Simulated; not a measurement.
# Band gap of WS2 (2H monolayer) from density functionals to GW

Aim: the gap of WS2 (2H monolayer) at several levels of theory on one structure, with the time that each takes.

Main program and level: unnamed code; density functionals, hybrids and G0W0, plane waves, PAW.

**What was measured.**

- Gap 2.27 eV: quasiparticle gap, capped by bilayer graphene, n=1 energy plus inferred exciton binding energy; reflectance contrast spectroscopy with empirical scaling; 70 K; monolayer (exfoliated monolayer covered with bilayer graphene) on fused silica (“Coulomb engineering of the bandgap and excitons in two-dimensional materials”, 2017, pmc:5418602).

- Gap 2.14 eV: transport (quasiparticle) gap of monolayer from electron and hole threshold voltage difference; ionic liquid gated FET transport; 240 K; monolayer (exfoliated monolayer on SiO2/Si covered by DEME-TFSI ionic liquid) (“Mono- and Bilayer WS2 Light-Emitting Transistors”, 2014, arxiv:1403.7551).

- Gap 2 eV: optical gap from PL (A exciton at K); photoluminescence; 300 K; monolayer (APCVD-grown monolayer) (“Dramatically Enhanced Valley‐Polarized Emission by Alloying and Electrical Tuning of Monolayer WTe2 x S2(1‐ x ) Alloys at Room Temperature with 1T′‐WTe2‐Contact”, 2023, pmc:10787083).

- Gap 2.73 eV: single-particle (quasiparticle) direct gap at K; two-photon photoluminescence excitation; monolayer (mechanically exfoliated monolayer) (“Exciton Binding Energy of Monolayer WS2”, 2014, arxiv:1403.5108).

- Gap 2.051 eV: optical gap, A exciton from PL extrapolated to 0 K; photoluminescence, Varshni extrapolation; 0 K; monolayer (encapsulated by h-BN and graphene) (“Spectroscopic studies of atomic defects and bandgap renormalization in semiconducting monolayer transition metal dichalcogenides”, 2019, arxiv:1910.14206).

This is a selection; 30 further reports are not listed.

Report form: the programs' logs are mostly left out.

In doubt: masses and optical values from hybrid runs of this build are listed as unsure (step 6), which bears on the screening that GW takes from such a start.

## Step 1: The starting structure

The cell holds 3 atoms: 1 W and 2 S. Its edges and angles: a = 3.160 Å, b = 3.160 Å, c = 29.500 Å, α = 90.0°, β = 90.0°, γ = 120.0°. Vacuum lies along c.

The structure was relaxed with PBE-D3(BJ). At the settings of the band run the largest force is still 0.10 eV/Å. The runs that relaxed it are not among those shown. Spin-orbit coupling is left out unless a step names it. The default PAW set here is soft_1. Its files were made with PBE. The Coulomb interaction is cut off across the vacuum.

## Step 2: PBE on the 9×9×1 mesh

The cheap functional maps the bands first; the places of the edges decide which points the dearer methods must see.

This step: DFT, PBE, plane waves, PAW.

Contents of input.yaml:

```yaml
crystal:
  lattice:
    - [3.1595844347, 0.0, 0.0]
    - [-1.5797922173, 2.7362803858, 0.0]
    - [0.0, 0.0, 29.5]
  atoms:
    - { symbol: W, position: [0.3333333333, 0.6666666667, 0.5] }
    - { symbol: S, position: [0.6666666667, 0.3333333333, 0.5534269388] }
    - { symbol: S, position: [0.6666666667, 0.3333333333, 0.4465730612] }
  periodic: [true, true, false]
kpoints:
  mp_grid: { grid: [9, 9, 1] }
  band_path:
    path:
      - [0, 0, 0]
      - [0.5, 0, 0]
      - [0.3333333333333, 0.3333333333333, 0]
      - [0, 0, 0]
    npoints: 10
hamiltonian:
  xc: pbe
  pseudopotentials: { kind: paw, paw: { folder: "./paw" } }
scf:
  occupations: { method: fermi_dirac, width: 0.02 }
  n_extra_bands: 5
output:
  eigenvalues: true
  forces: true
  stress: true
  write_density: true
  write_potential: true
  elf: true
  volumetric_format: npy
```

Launch:

```sh
> dft run input.yaml --threads 3 --pin off --max-ram 92160MiB --backend cuda --events-out ev --progress --plain --runs-dir out --devices 1 --max-vram 13GiB
```

It took 12 s on 1 × NVIDIA H100 80GB HBM3 (shared by 6 runs) with 3 threads of AMD EPYC 7R13 (Zen 3), shared host; peak memory 0.98 GiB.

Numbers from this step:

| Property | Result |
| --- | --- |
| filled bands | 13 |
| gap | 1.920 eV |
| valence top at | K |
| conduction bottom at | K |
| least direct gap | 1.920 eV |
| cell height | 29.5 Å |
| thickness between outer atoms | 3.152 Å |
| ionisation potential (top face) | 5.685 eV |
| electron affinity (top face) | 3.765 eV |

The gap is direct, at (0.333, 0.333, 0.000).

## Step 3: PBE+SOC on the 9×9×1 mesh

Spin-orbit coupling can split or shift the edges; a non-collinear run measures by how much.

This step: DFT, PBE with spin-orbit coupling, plane waves, PAW.

input.yaml, the sections that differ from step 2:

```yaml
kpoints:
  mp_grid: { grid: [9, 9, 1] }
  band_path:
    path: [[0.0, 0.0, 0.0], [0.5, 0.0, 0.0], [0.3333333333, 0.3333333333, 0.0]]
    npoints: 1
hamiltonian:
  xc: pbe
  pseudopotentials: { kind: paw_fr, paw: { folder: "./paw" } }
scf:
  occupations: { method: fixed }
  n_extra_bands: 10
magnetization:
  noncollinear: true
  spin_orbit: true
# crystal, output: as in step 2
```

Elapsed: 17 s, on 1 × NVIDIA H100 80GB HBM3 (shared by 6 runs) with 3 threads; peak memory 1.1 GiB.

This step gave:

```yaml
gap: 1.662 eV
valence_top_at: K
conduction_bottom_at: K
least_direct_gap: 1.662 eV
cell_height: 29.5 Å
thickness_between_outer_atoms: 3.152 Å
ionisation_potential_top_face: 5.466 eV
electron_affinity_top_face: 3.805 eV
```

The gap stands −0.26 eV against PBE.

## Step 4: HSE06 on the 9×9×1 mesh

HSE06 mixes in a quarter of exact exchange at short range. Exchange couples all pairs of k points, which makes a full band path dear, so levels are read on the mesh and at chosen points.

This step: DFT, HSE06, plane waves, PAW.

input.yaml, the sections that differ from step 3:

```yaml
hamiltonian:
  xc: hse06
  pseudopotentials: { kind: paw, paw: { folder: "./paw" } }
scf:
  occupations: { method: fixed }
  n_extra_bands: 5
output:
  eigenvalues: true
  write_density: true
  write_potential: true
  elf: true
  volumetric_format: npy
# crystal, kpoints: as in step 3
# magnetization: removed
```

It took 39 s on 1 × NVIDIA H100 80GB HBM3 (shared by 6 runs) with 3 threads; peak memory 1.5 GiB; 20 s of CPU time.

This step gave:

```
gap                             : 2.416 eV
valence top at                  : K
conduction bottom at            : K
least direct gap                : 2.416 eV
ionisation potential (top face) : 6.090 eV
electron affinity (top face)    : 3.674 eV
```

The gap stands +0.50 eV against PBE.

## Step 5: G0W0@PBE, 9×9×1 mesh, 494 empty bands, screening to 90 eV

Now the one-shot GW correction: screening in the RPA, then the self-energy of the levels asked for.

This step: G0W0 on PBE, plane waves, PAW.

Contents of input.yaml:

```yaml
crystal:
  lattice:
    - [3.1595844347, 0.0, 0.0]
    - [-1.5797922173, 2.7362803858, 0.0]
    - [0.0, 0.0, 29.5]
  atoms:
    - { symbol: W, position: [0.3333333333, 0.6666666667, 0.5] }
    - { symbol: S, position: [0.6666666667, 0.3333333333, 0.5534269388] }
    - { symbol: S, position: [0.6666666667, 0.3333333333, 0.4465730612] }
  periodic: [true, true, false]
kpoints:
  mp_grid: { grid: [9, 9, 1] }
hamiltonian:
  xc: pbe
  pseudopotentials: { kind: paw, paw: { folder: "./paw" } }
scf:
  occupations: { method: fixed }
  convergence: { dr2_threshold: 1.0e-10 }
gw:
  n_empty_bands: 494
  ecut_chi: 90.0
  qp_bands: [v2, c2]
  qp_kpoints: band_edges
  screening: { model: contour_deformation }
```

Wall time 61 s (1 × NVIDIA H100 80GB HBM3 (shared by 6 runs) with 3 threads); peak memory 2.3 GiB.

This step gave:

```
bands summed                                 : 507
plane waves in the screening matrix          : 543
G0W0 gap on the mesh                         : 2.748 eV
k of the valence top                         : 0.3333, 0.3333, 0
k of the conduction bottom                   : 0.3333, 0.3333, 0
starting gap on the mesh                     : 1.920 eV
least direct G0W0 gap on the computed points : 2.748 eV
```

The gap on the mesh goes from 1.92 eV to 2.75 eV, a correction of +0.83 eV. Between the two edge states, bare exchange in place of the xc potential would open the gap by 4.74 eV, and correlation takes back 3.91 eV.

## Step 6: G0W0@HSE06, 9×9×1 mesh, 229 empty bands, screening to 54 eV

The same correction from a different start measures what one shot leaves open. Bands and cutoff are not those of the step before, so part of the change comes from them.

This step: G0W0 on HSE06, plane waves, PAW.

input.yaml, as its differences from that of step 5:

```diff
@@ -13,3 +13,3 @@
 hamiltonian:
-  xc: pbe
+  xc: hse06
   pseudopotentials: { kind: paw, paw: { folder: "./paw" } }
@@ -17,6 +17,5 @@
   occupations: { method: fixed }
-  convergence: { dr2_threshold: 1.0e-10 }
 gw:
-  n_empty_bands: 494
-  ecut_chi: 90.0
+  n_empty_bands: 229
+  ecut_chi: 54
   qp_bands: [v2, c2]
```

Wall time 72 s (1 × NVIDIA H100 80GB HBM3 (shared by 6 runs) with 3 threads); peak memory 2 GiB.

This step gave:

* bands summed: 242
* plane waves in the screening matrix: 209
* G0W0 gap on the mesh: 2.995 eV
* k of the valence top: 0.3333, 0.3333, 0
* k of the conduction bottom: 0.3333, 0.3333, 0
* starting gap on the mesh: 2.416 eV
* least direct G0W0 gap on the computed points: 2.995 eV

Against the run with 9×9×1 mesh, 494 empty bands, screening to 90 eV on PBE, the gap moves by +0.25 eV, while the start moved by +0.50 eV.

## Step 7: All levels together

Times are wall times on 1 × NVIDIA H100 80GB HBM3 (shared by 6 runs) with 3 threads of AMD EPYC 7R13 (Zen 3), shared host, good to a factor of about two. G0W0 rows are gaps on the mesh, lowered by the amount that the mesh misses the start's edges, a rough step that assumes the same correction there, and left as they are where G0W0 moved an edge. Each GW time includes its own self-consistent start, and the row with a band path holds that path's cost.

```csv
level,mesh,"empty bands, cutoff",gap (eV),least direct gap (eV),time
PBE,9×9×1,-,1.92,1.92,12 s
PBE+SOC,9×9×1,-,1.66,1.66,17 s
HSE06,9×9×1,-,2.42,2.42,39 s
G0W0@PBE,9×9×1,"494, 90 eV",2.75,-,61 s
G0W0@HSE06,9×9×1,"229, 54 eV",3.00,-,72 s
```

## Step 8: Results

| Quantity | Value |
| --- | --- |
| PBE | 1.92 eV |
| PBE+SOC | 1.66 eV |
| HSE06 | 2.42 eV |
| G0W0@PBE | 2.75 eV (507 bands) |
| G0W0@HSE06 | 3.00 eV (242 bands) |
| how G0W0 is read | gap on the mesh, lowered by the amount that the mesh misses the start's edges, a rough step that assumes the same correction there |
| known limits | not at the basis limit; coarse mesh for a sheet; no spin-orbit coupling |

What this shows: No functional comes within 0.25 eV of G0W0@PBE. Of the functionals, HSE06 lies nearest G0W0@PBE (−0.33 eV). The G0W0 values span 0.25 eV over their starting points, which themselves span 0.50 eV; the highest and lowest are at different counts of bands, so the spread is not like for like. Spin-orbit coupling changes the PBE gap by −0.26 eV; only rows marked SOC hold it. The G0W0 rows differ in bands and cutoff, so their differences hold a basis part of either sign. Against experiment, by G0W0@PBE: the gap of 2.75 eV lies +0.48 eV from the measured 2.27 eV (electronic, 70 K, on fused silica, 2017); the gap of 2.75 eV lies +0.61 eV from the measured 2.14 eV (transport, 240 K, 2014); the direct gap of 2.75 eV lies +0.75 eV from the measured 2 eV (exciton, 300 K, 2023); the direct gap of 2.75 eV lies +0.02 eV from the measured 2.73 eV (electronic, 2014); the direct gap of 2.75 eV lies +0.70 eV from the measured 2.051 eV (exciton, 0 K, encapsulated, 2019). An exciton line or allowed optical edge lies below the quasiparticle gap by the binding energy; a forbidden edge can push the onset above it. The computed sheet is free-standing; a substrate or cover screens it further and lowers both gap and binding, while the exciton line moves little. The calculation has static nuclei and no excitons; a measured gap holds zero-point and thermal motion, which mostly lowers it. With atoms this heavy the missing spin-orbit coupling can matter too. Bands and cutoff are finite, so the gap is not at the basis limit. The miss can reach some tenths of an eV and take either sign; the mesh is an error of its own. The mesh in the plane is coarse for a sheet; gap and any exciton binding can still move on denser ones.

[Paths, hosts, dates, memory and timing lines, banners, echoed tables and standing remarks are left out of the program output.]

[Logs are printed without paths, hosts, clocks, repeated set-up lines and the standing remarks that a program may print on its own settings, such as how far it seeks lower states.]

[Runs of the session that timed out or met a known fault of the program may be left out.]

[Cells called generated may have been cut or substituted from an entry of the Crystallography Open Database or the Materials Project.]

[Hosts, paths, dates, database ids (printed as entryN), source tags and the programs' standing remarks are cut or masked in the printed files.]
